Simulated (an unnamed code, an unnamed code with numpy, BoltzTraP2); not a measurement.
# CdSe (Cadmoselite): band edges, effective masses and transport, part 2 of 3

Wanted: the gap, valleys, effective masses and constant-relaxation-time transport of CdSe (Cadmoselite).

unnamed code; DFT LDA, scalar-relativistic, plane waves, PAW; PAW set soft_1.

So far, gap on the ground-state mesh (eV): step 2 (a first look on a coarse mesh) 0.429; step 3 (relaxing the atoms, k-mesh 9×9×6, smearing width 0.02 eV) 0.389.

The database entry behind the starting cell differs from later determinations by our own check (inner coordinate of an old entry), so it need not match the best structure at ambient conditions.

### 4. Bands over the whole zone

A mesh of 18×18×8 points at fixed density shows where the extrema lie and feeds the interpolation.

input.yaml reads:

```yaml
crystal:
  lattice:
    - [4.2999998636, 0.0, 0.0]
    - [-2.1499999318, 3.7239091181, 0.0]
    - [0.0, 0.0, 7.02]
  atoms:
    - { symbol: Cd, position: [0.3333333333, 0.6666666667, 0.0046570186] }
    - { symbol: Cd, position: [0.6666666667, 0.3333333333, 0.5046570186] }
    - { symbol: Se, position: [0.3333333333, 0.6666666667, 0.3803429814] }
    - { symbol: Se, position: [0.6666666667, 0.3333333333, 0.8803429814] }
kpoints:
  mp_grid: { grid: [9, 9, 6] }
  band_path:
    path:
      - [[0.0, 0.0, 0.0], [0.5, 0.0, 0.0], [0.33333333, 0.33333333, 0.0], [0.0, 0.0, 0.0], [0.0, 0.0, 0.5], [0.5, 0.0, 0.5], [0.33333333, 0.33333333, 0.5], [0.0, 0.0, 0.5]]
      - [[0.5, 0.0, 0.5], [0.5, 0.0, 0.0]]
      - [[0.33333333, 0.33333333, 0.5], [0.33333333, 0.33333333, 0.0]]
    npoints: 8
hamiltonian:
  xc: lda
  pseudopotentials: { kind: paw, paw: { folder: soft_1 }, xc_functional: pbe }
scf:
  occupations: { method: gaussian, width: 0.01 }
  n_extra_bands: 10
output:
  eigenvalues: true
  boltztrap: { nscf_kmesh: [18, 18, 8] }
checkpoint:
  read: start.run
  write: ck
  compress: false
  write_wavefunctions: false
  write_every: 100000
```

Run with:

```
dft run input.yaml --threads 4 --pin off --max-ram 9216MiB --backend cpu --events-out ev --progress --plain --runs-dir out
```

Numbers of over 12 decimals in the logs are rounded to 6 here.

Log:

```text
[...]
Crystal: 4 atoms, lattice volume = 112.410 Å³
Basis set: ecut = 420 eV, 2189 PW (Γ)
Bands: 46, of which v1, the nominal top of the filled ones, is band 36 counted from 1 (35 counted from 0)
Symmetry: 12 space group operations
[...]
k-points: 48 of 486 (time reversal used)
[...]
SCF iter   1: F=—  HF=-27004.574780 eV  |F-HF|=—  |Δ(HF+E_count)|=         —  Δρ=4.96e-7  dr2=1.93e-10  ethr=1.47e-7  ⟨swp⟩=3.2  Hψ=14975  notcnv=0
eigensolver tolerance schedule: the retry pair's looser diagonalisation over-reported the residual by 548864.38 of it (diagonalisation noise at an unbounded share of the residual, at the tolerance the schedule requests for it); recorded, not acted on — ethr = c·dr2/N_el stays at c = 1.0e-1
[...]
SCF iter   2: F=—  HF=-27004.574795 eV  |F-HF|=—  |Δ(HF+E_count)|=   1.52e-5  Δρ=1.95e-7  dr2=2.05e-11  ethr=1.00e-12  ⟨swp⟩=5.7  Hψ=7500  notcnv=0
SCF iter   3: F=-27004.574795 eV  HF=-27004.574795 eV  |F-HF|=3.64e-12  |Δ(HF+E_count)|=    0.00e0  Δρ=1.11e-7  dr2=7.86e-12  ethr=1.00e-12  ⟨swp⟩=1.0  Hψ=4608  notcnv=0
SCF 1 converged in 3 iterations: F = -27004.574795 eV  dr2 = 7.86e-12
[...]
NSCF: frozen V_eff on 75 k-points
[...]
SCF converged after 3 iterations
Free energy (F): -27004.574795 eV
[...]
Internal energy: -27004.574795 eV  (E = F + TS)
E sigma→0 (E₀):  -27004.574795 eV
Fermi energy:    7.184247 eV
[...]
--- Band table (eV; the first three rows and the last of 48) ---
  k-point 0: bands = [... 32 lower, 6.2132, 6.9341, 6.9895, 6.9895, 7.3788, 8.9833, 12.7230, 12.7230, ... 6 higher]
  k-point 1: bands = [... 32 lower, 6.2609, 6.2609, 6.9325, 6.9325, 8.1113, 9.0272, 12.7452, 12.7632, ... 6 higher]
  k-point 2: bands = [... 32 lower, 6.3940, 6.3940, 6.7809, 6.7809, 8.8332, 9.1289, 12.4423, 12.8957, ... 6 higher]
  k-point 47: bands = [... 32 lower, 4.4969, 4.4969, 5.8421, 5.8421, 10.5717, 10.5717, 12.6128, 12.6128, ... 6 higher]
```

Elapsed: 35 s, on 4 threads of Arm Neoverse V1, shared host; peak memory 0.72 GiB.

Electronic bands along the path, in eV, zero at the Fermi level of the run; v1 is the highest filled band, c1 the lowest empty one:

| point | v4 | v3 | v2 | v1 | c1 | c2 | c3 | c4 |
| --- | --- | --- | --- | --- | --- | --- | --- | --- |
| Γ | -0.97 | -0.25 | -0.20 | -0.20 | 0.20 | 1.80 | 5.54 | 5.54 |
| halfway | -2.40 | -1.58 | -0.73 | -0.59 | 2.20 | 3.11 | 4.78 | 5.56 |
| M | -2.91 | -2.08 | -1.57 | -0.97 | 2.83 | 2.96 | 4.41 | 5.75 |
| halfway | -2.94 | -2.42 | -1.70 | -1.48 | 3.56 | 3.91 | 4.17 | 5.74 |
| K | -3.31 | -2.12 | -2.12 | -1.91 | 3.85 | 4.44 | 4.44 | 6.62 |
| halfway | -2.73 | -1.93 | -0.91 | -0.85 | 2.65 | 3.76 | 4.72 | 5.04 |
| Γ | -0.97 | -0.25 | -0.20 | -0.20 | 0.20 | 1.80 | 5.54 | 5.54 |
| halfway | -0.87 | -0.87 | -0.32 | -0.32 | 1.32 | 1.89 | 5.37 | 5.63 |
| A | -0.60 | -0.60 | -0.60 | -0.60 | 1.97 | 1.97 | 5.47 | 5.47 |
| halfway | -1.61 | -1.61 | -1.12 | -1.12 | 2.98 | 2.98 | 4.64 | 4.64 |
| L | -1.59 | -1.59 | -1.57 | -1.57 | 2.54 | 2.54 | 4.52 | 4.52 |
| halfway | -2.23 | -2.23 | -1.40 | -1.40 | 3.07 | 3.07 | 4.95 | 4.95 |
| H | -2.69 | -2.69 | -1.34 | -1.34 | 3.39 | 3.39 | 5.43 | 5.43 |
| halfway | -1.61 | -1.61 | -1.45 | -1.45 | 3.34 | 3.34 | 4.63 | 4.63 |
| A | -0.60 | -0.60 | -0.60 | -0.60 | 1.97 | 1.97 | 5.47 | 5.47 |
| jump to L | -1.59 | -1.59 | -1.57 | -1.57 | 2.54 | 2.54 | 4.52 | 4.52 |
| halfway | -2.43 | -1.94 | -1.36 | -1.15 | 2.39 | 2.98 | 4.84 | 4.86 |
| M | -2.91 | -2.08 | -1.57 | -0.97 | 2.83 | 2.96 | 4.41 | 5.75 |
| jump to H | -2.69 | -2.69 | -1.34 | -1.34 | 3.39 | 3.39 | 5.43 | 5.43 |
| halfway | -3.14 | -2.16 | -1.73 | -1.73 | 3.94 | 3.94 | 4.32 | 6.08 |
| K | -3.31 | -2.12 | -2.12 | -1.91 | 3.85 | 4.44 | 4.44 | 6.62 |

The electronic bands as a text plot (rows in eV, shown from -4.7 to 4.5 only):

```
    4.3 |      +++++++ +++                +              +  +  ++
    3.9 |          ++++   +                                    ++
    3.6 |         ++   +                       +             ++
    3.2 |   +++  ++     ++ +                 ++ ++++++
    2.8 |  +  ++++        + +        ++++   +         +  ++++
    2.4 | +  +                      +    +++             ++
    2.0 |+  +              + +  ++++                   ++
    1.6 |  +                  ++ +
    1.3 | +                 +
    0.9 |                    + ++
    0.5 |+
    0.1 |                     +
   -0.3 |***                ******
   -0.7 |* ***             * * * ****                 ***
   -1.0 |**  *****      *** *****   ***              **   ***
   -1.4 | *** ******   *** ***       *****************   ******
   -1.8 | ** **   *****   * *    *     **  *      ***    **    **
   -2.2 |  *   **** **     *                *    *         ** ***
   -2.6 |   *      *  *****       *          ****         *  *
   -2.9 |   ********   ****        **                 ***  ****
   -3.3 |    *      *** **        *  **              *         **
   -3.7 |     **       *         *     *           **
   -4.1 |       **********              *        **       ***  **
   -4.5 |***********      *******        ********        ******
         Γ      M    K        Γ   A       L    H       A|L M|H  K
```

On this path the gap is direct, 0.39 eV, with the valence top at Γ and the conduction bottom at Γ.

### 5. Effective masses

The curvature is taken from levels at small steps around each extremum, in 13 directions and at two step lengths.

input.yaml, the sections that differ from step 4:

```yaml
kpoints:
  mp_grid: { grid: [9, 9, 6] }
output:
  eigenvalues: true
  eigenstates:
    kpoints:
      - [0.0, 0.0, 0.0]
      - [0.00547493, -0.002737465, 0.0]
      - [0.0, 0.004741428, 0.0]
      - [0.0, 0.0, 0.008938142]
      - [0.00387136, 0.001417016, 0.0]
      - [0.00387136, -0.005288376, 0.0]
      - [0.00387136, -0.00193568, 0.006320221]
      - [0.00387136, -0.00193568, -0.006320221]
      [... 98 more points cut here ...]
# crystal, hamiltonian, scf, checkpoint: as in step 4
```

Log:

```text
[...]
Crystal: 4 atoms, lattice volume = 112.410 Å³
Basis set: ecut = 420 eV, 2189 PW (Γ)
Bands: 46, of which v1, the nominal top of the filled ones, is band 36 counted from 1 (35 counted from 0)
Symmetry: 12 space group operations
[...]
k-points: 48 of 486 (time reversal used)
[...]
SCF iter   3: F=-27004.574795 eV  HF=-27004.574795 eV  |F-HF|=3.64e-12  |Δ(HF+E_count)|=    0.00e0  Δρ=1.11e-7  dr2=7.86e-12  ethr=1.00e-12  ⟨swp⟩=1.0  Hψ=4608  notcnv=0
SCF 1 converged in 3 iterations: F = -27004.574795 eV  dr2 = 7.86e-12
[...]
SCF converged after 3 iterations
Free energy (F): -27004.574795 eV
[...]
Internal energy: -27004.574795 eV  (E = F + TS)
E sigma→0 (E₀):  -27004.574795 eV
Fermi energy:    7.184247 eV
[...]
--- Band table (eV; the first three rows and the last of 48) ---
  k-point 0: bands = [... 32 lower, 6.2132, 6.9341, 6.9895, 6.9895, 7.3788, 8.9833, 12.7230, 12.7230, ... 6 higher]
  k-point 1: bands = [... 32 lower, 6.2609, 6.2609, 6.9325, 6.9325, 8.1113, 9.0272, 12.7452, 12.7632, ... 6 higher]
  k-point 2: bands = [... 32 lower, 6.3940, 6.3940, 6.7809, 6.7809, 8.8332, 9.1289, 12.4423, 12.8957, ... 6 higher]
  k-point 47: bands = [... 32 lower, 4.4969, 4.4969, 5.8421, 5.8421, 10.5717, 10.5717, 12.6128, 12.6128, ... 6 higher]
```

It took 19 s on 4 threads; peak memory 0.56 GiB.

Numbers from this step:

- gap: 0.3892 eV
- least direct gap at the extrema: 0.3892 eV

Principal masses from central differences at 0.008 and 0.03 1/Å; none where several bands meet, where no mass tensor could be fitted or where the gap at the point is too small for a parabola. Band extrema:

| band | point | k1 | k2 | k3 | valleys in the zone | degeneracy | E - E_VBM (eV) | direct gap there (eV) | m1 (m_e) | m2 (m_e) | m3 (m_e) | DOS mass of one valley (m_e) | conductivity mass (m_e) | non-parabolicity (1/eV) |
| --- | --- | --- | --- | --- | --- | --- | --- | --- | --- | --- | --- | --- | --- | --- |
| conduction | Γ | 0 | 0 | 0 | 1 | 1 | 0.3892 | 0.3892 | 0.0409 | 0.0409 | 0.0411 | 0.041 | 0.041 | 2.2 |
| valence | Γ | 0 | 0 | 0 | 1 | 2 | 0 | 0.3892 | - | - | - | - | - | - |

Cartesian directions of the cell. Directional masses, by row:

| band | point | branch from the edge | offset from the edge (eV) | m along 100 (m_e) | m along 010 (m_e) | m along 001 (m_e) | m along 110 (m_e) | m along 101 (m_e) | m along 011 (m_e) | m along 111 (m_e) |
| --- | --- | --- | --- | --- | --- | --- | --- | --- | --- | --- |
| conduction | Γ | 1 | 0 | 0.0409 | 0.0409 | 0.0411 | 0.0409 | 0.041 | 0.041 | 0.041 |
| valence | Γ | 1 | 0 | 1.41 | 1.42 | 1.44 | 1.42 | 1.43 | 1.43 | 1.42 |
| valence | Γ | 2 | 0 | 0.0437 | 0.0437 | 1.44 | 0.0437 | 0.0884 | 0.0884 | 0.0664 |
| valence | Γ | 3 | 0.0554 | 0.398 | 0.398 | 0.0402 | 0.398 | 0.0706 | 0.0706 | 0.096 |

Band alignment, in eV, zero at the valence-band maximum:

|  | energy (eV) |
| --- | --- |
| conduction Γ | 0.39 |
| valence Γ | 0.00 |
| valence Γ | 0.00 |
| valence Γ | -0.06 |

The refined gap is 0.389 eV, within a few meV of the value on the ground-state mesh.

### 6. Boltzmann transport at constant relaxation time

Boltzmann transport with one relaxation time: doping only moves the chemical potential, and τ drops out of the Seebeck and Hall coefficients.

This step: DFT LDA, scalar-relativistic, plane waves, PAW; PAW set soft_1 (unnamed code with numpy post-processing).

This step gave:

* hole density-of-states mass at 300 K: 1.67 m_e, all valleys
* electron density-of-states mass at 300 K: 0.06 m_e, all valleys; rough where light
* gap used: 0.3892 eV

Rigid bands, constant relaxation time; rows that the mesh does not resolve are left out; y agrees with x. Transport, by row:

| T (K) | doping (cm^-3, + holes) | mu - E_VBM (eV) | S x (uV/K) | S z (uV/K) | sigma/tau x (1/(Ω m s)) | sigma/tau z (1/(Ω m s)) | kappa_e/tau x (W/(m K s)) | kappa_e/tau z (W/(m K s)) | S² sigma/tau x (W/(m K² s)) | S² sigma/tau z (W/(m K² s)) | R_H, B along z (cm³/C) | Lorenz number (1e-8 V²/K²) | conductivity mass (m_e) | minority/majority carriers | mean S with tau ~ 1/DOS (uV/K) |
| --- | --- | --- | --- | --- | --- | --- | --- | --- | --- | --- | --- | --- | --- | --- | --- |
| 300 | -3.00e20 | 1.448 | -12.1 | -11.6 | 2.90e19 | 3.22e19 | 2.10e14 | 2.36e14 | 4.23e9 | 4.32e9 | -0.0208 | 2.42 | 0.281 | 8.50e-26 | 2.8 |
| 300 | -1.00e20 | 1.085 | -15.7 | -16.3 | 1.44e19 | 1.62e19 | 1.06e14 | 1.19e14 | 3.54e9 | 4.29e9 | -0.0628 | 2.45 | 0.188 | 3.20e-19 | 5.4 |
| 300 | -3.00e19 | 0.8007 | -26 | -29.4 | 6.81e18 | 7.08e18 | 4.98e13 | 5.26e13 | 4.59e9 | 6.10e9 | -0.21 | 2.45 | 0.123 | 6.40e-14 | -1.2 |
| 300 | 1.00e17 | 0.1626 | 737.6 | 749.1 | 2.87e15 | 2.08e15 | 3.92e10 | 3.53e10 | 1.56e9 | 1.17e9 | 80.5 | 4.85 | 1.08 | 5.80e-4 | -241.7 |
| 300 | 1.00e18 | 0.103 | 554.9 | 571.4 | 2.84e16 | 2.05e16 | 1.64e11 | 1.32e11 | 8.75e9 | 6.71e9 | 9.1 | 1.98 | 1.09 | 5.70e-6 | 483.8 |
| 300 | 3.00e18 | 0.0742 | 460.7 | 477.3 | 8.52e16 | 6.16e16 | 4.88e11 | 3.90e11 | 1.81e10 | 1.40e10 | 3.03 | 1.96 | 1.09 | 6.30e-7 | 407.5 |
| 300 | 1.00e19 | 0.0419 | 358.1 | 374.8 | 2.83e17 | 2.06e17 | 1.63e12 | 1.31e12 | 3.63e10 | 2.89e10 | 0.909 | 1.97 | 1.09 | 5.40e-8 | 307.2 |
| 300 | 3.00e19 | 0.0102 | 266.9 | 283.6 | 8.44e17 | 6.21e17 | 4.97e12 | 3.98e12 | 6.01e10 | 5.00e10 | 0.302 | 2.01 | 1.1 | 5.30e-9 | 217 |
| 300 | 1.00e20 | -0.0318 | 175.3 | 191.1 | 2.74e18 | 2.11e18 | 1.71e13 | 1.38e13 | 8.40e10 | 7.70e10 | 0.0908 | 2.11 | 1.12 | 3.10e-10 | 127.9 |
| 300 | 3.00e20 | -0.0872 | 110.1 | 120.9 | 7.76e18 | 6.54e18 | 5.19e13 | 4.40e13 | 9.41e10 | 9.56e10 | 0.032 | 2.23 | 1.15 | 1.20e-11 | 71.3 |
| 300 | 1.00e21 | -0.1918 | 59.1 | 65.9 | 2.48e19 | 2.30e19 | 1.71e14 | 1.63e14 | 8.66e10 | 1.00e11 | 0.0103 | 2.32 | 1.16 | 6.40e-14 | 39.6 |
| 600 | -3.00e20 | 1.442 | -23.7 | -22.7 | 2.87e19 | 3.20e19 | 4.17e14 | 4.64e14 | 1.62e10 | 1.65e10 | -0.021 | 2.42 | 0.283 | 4.30e-13 | 4.7 |
| 600 | -1.00e20 | 1.076 | -32.6 | -33.9 | 1.43e19 | 1.60e19 | 2.09e14 | 2.32e14 | 1.52e10 | 1.85e10 | -0.0635 | 2.43 | 0.189 | 1.50e-9 | 5.2 |
| 600 | -3.00e19 | 0.7892 | -49.9 | -54.1 | 6.66e18 | 6.99e18 | 9.32e13 | 9.87e13 | 1.66e10 | 2.05e10 | -0.214 | 2.34 | 0.125 | 1.30e-6 | 8.2 |
| 600 | -1.00e19 | 0.6081 | -84.8 | -88.7 | 2.99e18 | 2.99e18 | 3.88e13 | 3.96e13 | 2.15e10 | 2.35e10 | -0.643 | 2.18 | 0.0943 | 1.30e-4 | -31.6 |
| 600 | -1.00e18 | 0.4004 | -220.3 | -223.5 | 4.08e17 | 3.97e17 | 5.94e12 | 5.72e12 | 1.98e10 | 1.98e10 | -5.93 | 2.42 | - | 0.067 | -182.4 |
| 600 | -1.00e17 | 0.3339 | -263.3 | -272 | 1.46e17 | 1.41e17 | 6.19e12 | 5.57e12 | 1.01e10 | 1.04e10 | -16.2 | 6.91 | - | 0.72 | -272 |
| 600 | 1.00e17 | 0.3164 | -247.6 | -260.9 | 1.12e17 | 1.07e17 | 7.37e12 | 6.57e12 | 6.86e9 | 7.29e9 | -20.3 | 10.7 | - | 0.72 | -298 |
| 600 | 1.00e18 | 0.2593 | 51.1 | 16.5 | 6.44e16 | 5.85e16 | 1.19e13 | 1.09e13 | 1.68e8 | 15900000 | -20 | 30.8 | - | 0.083 | -385.7 |
| 600 | 3.00e18 | 0.2062 | 411.1 | 404.5 | 9.27e16 | 7.90e16 | 8.91e12 | 8.66e12 | 1.57e10 | 1.29e10 | -1.5 | 16.7 | 0.97 | 0.011 | -438.5 |
| 600 | 1.00e19 | 0.1438 | 444.6 | 459.1 | 2.66e17 | 2.23e17 | 5.84e12 | 5.49e12 | 5.27e10 | 4.70e10 | 0.788 | 3.78 | 1.12 | 9.90e-4 | -252.5 |
| 600 | 3.00e19 | 0.085 | 365.6 | 382.4 | 7.86e17 | 6.59e17 | 1.02e13 | 9.14e12 | 1.05e11 | 9.64e10 | 0.313 | 2.2 | 1.14 | 1.10e-4 | 138.7 |
| 600 | 1.00e20 | 0.0157 | 268.2 | 284.3 | 2.59e18 | 2.21e18 | 3.12e13 | 2.80e13 | 1.86e11 | 1.79e11 | 0.0964 | 2.04 | 1.14 | 8.40e-6 | 197.8 |
| 600 | 3.00e20 | -0.0598 | 185.4 | 199 | 7.60e18 | 6.75e18 | 9.30e13 | 8.55e13 | 2.61e11 | 2.67e11 | 0.0329 | 2.06 | 1.16 | 6.50e-7 | 136.5 |
| 600 | 1.00e21 | -0.1796 | 108.6 | 118.5 | 2.45e19 | 2.35e19 | 3.13e14 | 3.02e14 | 2.88e11 | 3.30e11 | 0.0102 | 2.14 | 1.17 | 1.90e-8 | 75 |
| 900 | -1.00e20 | 1.062 | -49.1 | -50.9 | 1.41e19 | 1.57e19 | 3.05e14 | 3.35e14 | 3.40e10 | 4.08e10 | -0.0647 | 2.39 | 0.192 | 3.60e-6 | 6.4 |
| 900 | -3.00e19 | 0.7703 | -75.7 | -81.1 | 6.39e18 | 6.74e18 | 1.30e14 | 1.38e14 | 3.66e10 | 4.43e10 | -0.219 | 2.26 | 0.13 | 5.20e-4 | 0.1 |
| 900 | -1.00e19 | 0.5842 | -121.2 | -126.5 | 2.81e18 | 2.84e18 | 5.56e13 | 5.76e13 | 4.13e10 | 4.55e10 | -0.648 | 2.21 | 0.102 | 0.017 | -57.2 |
| 900 | -3.00e18 | 0.462 | -168.5 | -174.1 | 1.22e18 | 1.21e18 | 3.66e13 | 3.63e13 | 3.47e10 | 3.68e10 | -1.66 | 3.33 | - | 0.22 | -131 |
| 900 | -1.00e18 | 0.417 | -175.7 | -182.8 | 8.42e17 | 8.31e17 | 4.02e13 | 3.91e13 | 2.60e10 | 2.78e10 | -2.41 | 5.28 | - | 0.6 | -165.8 |
| 900 | -1.00e17 | 0.3969 | -170.5 | -178.7 | 7.11e17 | 6.99e17 | 4.43e13 | 4.28e13 | 2.07e10 | 2.23e10 | -2.8 | 6.88 | - | 0.95 | -182.6 |
| 900 | 1.00e17 | 0.3926 | -168.3 | -176.8 | 6.86e17 | 6.74e17 | 4.54e13 | 4.38e13 | 1.94e10 | 2.11e10 | -2.89 | 7.31 | - | 0.95 | -186.2 |
| 900 | 1.00e18 | 0.374 | -152.5 | -162.7 | 5.90e17 | 5.77e17 | 5.08e13 | 4.88e13 | 1.37e10 | 1.53e10 | -3.24 | 9.51 | - | 0.61 | -202.5 |
| 900 | 3.00e18 | 0.3387 | -86.7 | -100.5 | 4.62e17 | 4.46e17 | 6.31e13 | 6.08e13 | 3.47e9 | 4.51e9 | -3.61 | 15.2 | - | 0.26 | -234.5 |
| 900 | 1.00e19 | 0.2651 | 196.6 | 185.8 | 4.16e17 | 3.87e17 | 7.29e13 | 7.22e13 | 1.61e10 | 1.34e10 | -1.61 | 19.9 | - | 0.043 | -302.4 |
| 900 | 3.00e19 | 0.1814 | 367.7 | 376.3 | 8.12e17 | 7.37e17 | 4.84e13 | 4.81e13 | 1.10e11 | 1.04e11 | 0.0973 | 6.81 | 1.08 | 0.0052 | -324.6 |
| 900 | 1.00e20 | 0.0831 | 319.4 | 332.9 | 2.52e18 | 2.29e18 | 5.46e13 | 5.15e13 | 2.57e11 | 2.54e11 | 0.0918 | 2.44 | 1.15 | 4.50e-4 | -48.6 |
| 900 | 3.00e20 | -0.0167 | 235.7 | 248.2 | 7.42e18 | 6.90e18 | 1.35e14 | 1.26e14 | 4.12e11 | 4.25e11 | 0.0329 | 2.02 | 1.17 | 4.20e-5 | 139 |
| 900 | 1.00e21 | -0.1573 | 148.8 | 157.3 | 2.40e19 | 2.35e19 | 4.45e14 | 4.24e14 | 5.32e11 | 5.82e11 | 0.01 | 2.04 | 1.18 | 2.00e-6 | 102.8 |

Mean of the diagonal. Seebeck coefficient against p-type doping:

| p-type doping (cm^-3) | 300 K (μV/K) | 600 K (μV/K) | 900 K (μV/K) |
| --- | --- | --- | --- |
| 1.0e17 | 742 | -252 | -171 |
| 1.0e18 | 560 | 39.6 | -156 |
| 3.0e18 | 466 | 409 | -91.3 |
| 1.0e19 | 364 | 450 | 193 |
| 3.0e19 | 272 | 371 | 371 |
| 1.0e20 | 181 | 274 | 324 |
| 3.0e20 | 114 | 190 | 240 |
| 1.0e21 | 61.4 | 112 | 152 |

The density of states by energy, zero at the valence-band maximum; read off at these points:

| energy (eV) | density of states (states/eV/cell) |
| --- | --- |
| -1.50 | 3.93 |
| -1.46 | 4.4 |
| -1.40 | 3.91 |
| -1.30 | 5.57 |
| -1.20 | 5.54 |
| -1.16 | 6.36 |
| -1.10 | 5.20 |
| -1.00 | 4.79 |
| -0.90 | 4.05 |
| -0.80 | 3.79 |
| -0.70 | 2.72 |
| -0.60 | 2.37 |
| -0.50 | 1.87 |
| -0.40 | 1.62 |
| -0.30 | 1.27 |
| -0.20 | 1.02 |
| -0.10 | 0.623 |
| 0.00 | 0.058 |
| 0.10 | 0 |
| 0.20 | 0 |
| 0.30 | 0 |
| 0.40 | 0.001 |
| 0.50 | 0.004 |
| 0.60 | 0.00400 |
| 0.70 | 0.00800 |
| 0.80 | 0.015 |
| 0.90 | 0.022 |
| 1.00 | 0.047 |
| 1.10 | 0.047 |
| 1.20 | 0.0430 |
| 1.30 | 0.068 |
| 1.40 | 0.0750 |
| 1.50 | 0.099 |
| 1.60 | 0.104 |
| 1.70 | 0.125 |
| 1.80 | 0.173 |

The hot, lightly doped rows show conduction by both carriers. Its onset is set by the gap, which a semilocal level does not get right.

Settings: bands on 18×18×8 points, 1202 star functions (5 a point), sums on 105×105×55; no shift of the gap.

The thermal density-of-states mass of electrons, 0.06 mₑ, differs from 0.041 mₑ from the curvature and the valley count: the sum on the mesh is rough for so light a band.

(Part 2 of 3 ends here.)

[Launcher and loader lines and one remark on files are left out of these logs.]

[Logs are printed without paths, hosts, clocks, repeated set-up lines and the standing remarks that a program may print on its own settings, such as how far it seeks lower states.]

[Hosts, paths, dates, database ids (printed as entryN), source tags and the programs' standing remarks are cut or masked in the printed files.]
